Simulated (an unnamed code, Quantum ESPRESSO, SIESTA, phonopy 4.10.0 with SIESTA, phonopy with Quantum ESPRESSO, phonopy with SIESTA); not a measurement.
# ZrO2 (Cubic zirconia): what a setting does to phonons from forces, part 2 of 2

Wanted: convergence of finite-displacement phonons of ZrO2 (Cubic zirconia).

Quantum ESPRESSO 7.5; DFT PBE, scalar-relativistic, plane waves, JTH PAW pseudopotentials (first level; the others are named where they enter).

So far, highest optical zone-centre mode (no LO-TO term) (cm⁻¹): step 5 (force constants by phonopy, Quantum ESPRESSO PBE (own cell)) 550; step 7 (force constants by phonopy, cutoff 600 Ry) 572; step 10 (from forces to phonons, cutoff 80 Ry) 1146; step 13 (from forces to phonons, cutoff 150 Ry) 534; step 16 (from forces to phonons, cutoff 250 Ry) 570.

The database entry behind the starting cell differs from later determinations by our own check (about 0.5 % short), so it need not match the best structure at ambient conditions.

**17. The two compared: Quantum ESPRESSO PBE JTH PAW 50 (own cell) and SIESTA PBE DZP, grid 250 Ry (continued)**

Optical modes, paired by symmetry label. Frequencies side by side, by row:

| q (reciprocal lattice) | mode | Quantum ESPRESSO PBE JTH PAW 50 (own cell) (cm⁻¹) | SIESTA PBE DZP, grid 250 Ry (cm⁻¹) |
| --- | --- | --- | --- |
| 0 0 0 | 4 | 219.7 | 259.9 |
| 0 0 0 | 5 | 219.7 | 259.9 |
| 0 0 0 | 6 | 219.7 | 259.9 |
| 0 0 0 | 7 | 550.1 | 570.2 |
| 0 0 0 | 8 | 550.1 | 570.2 |
| 0 0 0 | 9 | 550.1 | 570.2 |

The largest difference on the solved modes is 40.2 cm⁻¹, 7.3 % of the first level's highest frequency, on a mode that goes from 220 to 260 cm⁻¹.

**18. Forces on displaced atoms, cutoff 400 Ry**

forces.py

```python
import os
import numpy as np
from ase.io import read, write
from ase.units import Rydberg
from ase.calculators.siesta import Siesta
from ase.calculators.siesta.parameters import Species
from glob import glob

def calculator(label):
    return Siesta(label='siesta', directory=label, command='mpirun -n 2 siesta < PREFIX.fdf > PREFIX.out', xc='PBE', basis_set='DZP',
                  energy_shift=0.005 * Rydberg, mesh_cutoff=400 * Rydberg, spin='non-polarized', pseudo_path=os.path.abspath('pseudo'), symlink_pseudos=True,
                  species=[Species(symbol=e, basis_set='DZP', pseudopotential=e + '.psml') for e in ['Zr', 'O']],
                  fdf_arguments={'kgrid.MonkhorstPack': ['6 0 0 0.0', '0 6 0 0.0', '0 0 6 0.0'], 'SCF.DM.Tolerance': 1e-6, 'MaxSCFIterations': 200, 'SCF.MustConverge': True,
                                 'ElectronicTemperature': '0.01 eV', 'SCF.Mixer.Weight': 0.2, 'SCF.Mixer.History': 8, 'Diag.ParallelOverK': True})

forces = []
for name in sorted(glob('POSCAR-*')):
    atoms = read(name, format='vasp')
    atoms.calc = calculator(name.replace('POSCAR', 'disp'))
    forces.append(atoms.get_forces())
    print(name, 'energy', round(atoms.get_potential_energy(), 6), 'eV  largest force', round(float(abs(forces[-1]).max()), 5), 'eV/A', flush=True)
np.save('forces.npy', np.array(forces))
```

POSCAR

```
Zr O 
 1.0000000000000000
    -2.5559299999999996    0.0000000000000000    2.5559299999999996
     0.0000000000000000    2.5559299999999996    2.5559299999999996
    -2.5559299999999996    2.5559299999999996    0.0000000000000000
 Zr  O  
   1   2
Direct
 -0.0000000000000000  0.0000000000000000 -0.0000000000000000
  0.7500000000000000  0.7500000000000000  0.7500000000000000
  0.2500000000000000  0.2500000000000000  0.2500000000000000
```

displace.py

```python
import phonopy
from phonopy.interface.calculator import read_crystal_structure, write_supercells_with_displacements

cell, info = read_crystal_structure('POSCAR', interface_mode='vasp')
ph = phonopy.Phonopy(cell, supercell_matrix=[1, 1, 1], primitive_matrix='P')
ph.generate_displacements(distance=0.02)
write_supercells_with_displacements('vasp', ph.supercell, ph.supercells_with_displacements)
ph.save('phonopy_disp.yaml')
print(len(ph.supercells_with_displacements), 'displaced supercells of', len(ph.supercell), 'atoms')
```

The run is started by

```sh
python displace.py
python forces.py
```

The largest force components lie between 0.090 and 0.16 eV/Å.

**19. Force constants by phonopy, cutoff 400 Ry**

phonons.py

```python
import numpy as np
import phonopy

ph = phonopy.load('phonopy_disp.yaml', produce_fc=False, is_nac=False)
f = np.load('forces.npy')
ph.forces = f - f.mean(axis=1, keepdims=True)
ph.produce_force_constants()
ph.symmetrize_force_constants()
ph.run_qpoints([[0, 0, 0]])
print('THz', np.round(ph.qpoints.frequencies[0], 3))
ph.set_irreps([0, 0, 0], degeneracy_tolerance=0.05)
ph.show_irreps()
```

The run is started by

```sh
python phonons.py
```

The highest optical mode goes from 550 cm⁻¹ in the first run to 577 cm⁻¹ in the same cell.

**20. Side by side: Quantum ESPRESSO PBE JTH PAW 50 (own cell) and SIESTA PBE DZP, grid 400 Ry**

Worked out from the results:

- root-mean-square difference: 41.43 cm⁻¹
- largest difference: 51.89 cm⁻¹

Optical modes, paired by symmetry label. Frequencies side by side, by row:

| q (reciprocal lattice) | mode | Quantum ESPRESSO PBE JTH PAW 50 (own cell) (cm⁻¹) | SIESTA PBE DZP, grid 400 Ry (cm⁻¹) |
| --- | --- | --- | --- |
| 0 0 0 | 4 | 219.7 | 271.6 |
| 0 0 0 | 5 | 219.7 | 271.6 |
| 0 0 0 | 6 | 219.7 | 271.6 |
| 0 0 0 | 7 | 550.1 | 577.4 |
| 0 0 0 | 8 | 550.1 | 577.4 |
| 0 0 0 | 9 | 550.1 | 577.4 |

The largest difference on the solved modes is 51.9 cm⁻¹, 9.4 % of the first level's highest frequency, on a mode that goes from 220 to 272 cm⁻¹.

**21. All levels side by side**

Results are set side by side.

Optical modes at the zone centre, no LO-TO term. Levels:

| level | volume (Å³/atom) | highest (cm⁻¹) | median (cm⁻¹) | lowest optical (cm⁻¹) | imaginary modes |
| --- | --- | --- | --- | --- | --- |
| Quantum ESPRESSO PBE JTH PAW 50 (own cell) | 11.13 | 550.1 | 384.9 | 219.7 | 0 |
| SIESTA PBE DZP, grid 600 Ry | 11.13 | 572.2 | 421 | 269.8 | 0 |
| SIESTA PBE DZP, grid 80 Ry | 11.13 | 1146 | 802.5 | 459.5 | 0 |
| SIESTA PBE DZP, grid 150 Ry | 11.13 | 533.9 | 396.3 | 258.7 | 0 |
| SIESTA PBE DZP, grid 250 Ry | 11.13 | 570.2 | 415.1 | 259.9 | 0 |
| SIESTA PBE DZP, grid 400 Ry | 11.13 | 577.4 | 424.5 | 271.6 | 0 |

The highest mode spans 533.9 to 1145.5 cm⁻¹ over the rows.

**22. Summary of results**

* space group after relaxation: Fm-3m
* highest and lowest optical mode, Quantum ESPRESSO PBE JTH PAW 50 (own cell): 550 and 220 cm⁻¹
* highest and lowest optical mode, SIESTA PBE DZP, grid 600 Ry: 572 and 270 cm⁻¹
* highest and lowest optical mode, SIESTA PBE DZP, grid 80 Ry: 1146 and 460 cm⁻¹
* highest and lowest optical mode, SIESTA PBE DZP, grid 150 Ry: 534 and 259 cm⁻¹
* highest and lowest optical mode, SIESTA PBE DZP, grid 250 Ry: 570 and 260 cm⁻¹
* highest and lowest optical mode, SIESTA PBE DZP, grid 400 Ry: 577 and 272 cm⁻¹
* highest optical zone-centre mode (no LO-TO term) (first level): 550.1 cm⁻¹

In words: Beside grid 600 Ry, grid 400 Ry holds all modes within the tolerance of 6 cm⁻¹, while grid 80 Ry moves one by 573.3 cm⁻¹. Against the plane-wave reference grid 600 Ry misses by 7.0 % of its highest frequency (root mean square), an offset that the series doesn't resolve (program, basis, potentials). With Quantum ESPRESSO PBE the optical modes of ZrO2 (Cubic zirconia) at the zone centre run from 220 to 550 cm⁻¹, so it is stable at Γ. Without the LO-TO term the highest polar mode is the transverse one. No row of the table has an imaginary mode at the zone centre; other wavevectors were not solved. All members share one cell. These are harmonic frequencies at zero temperature: anharmonic shifts and linewidths and thermal expansion are left out.

[Host names and launcher messages were left out of these logs when they were recorded.]

[Logs are printed without paths, hosts, clocks, repeated set-up lines and the standing remarks that a program may print on its own settings, such as how far it seeks lower states.]

[Hosts, paths, dates, database ids (printed as entryN), source tags and the programs' standing remarks are cut or masked in the printed files.]
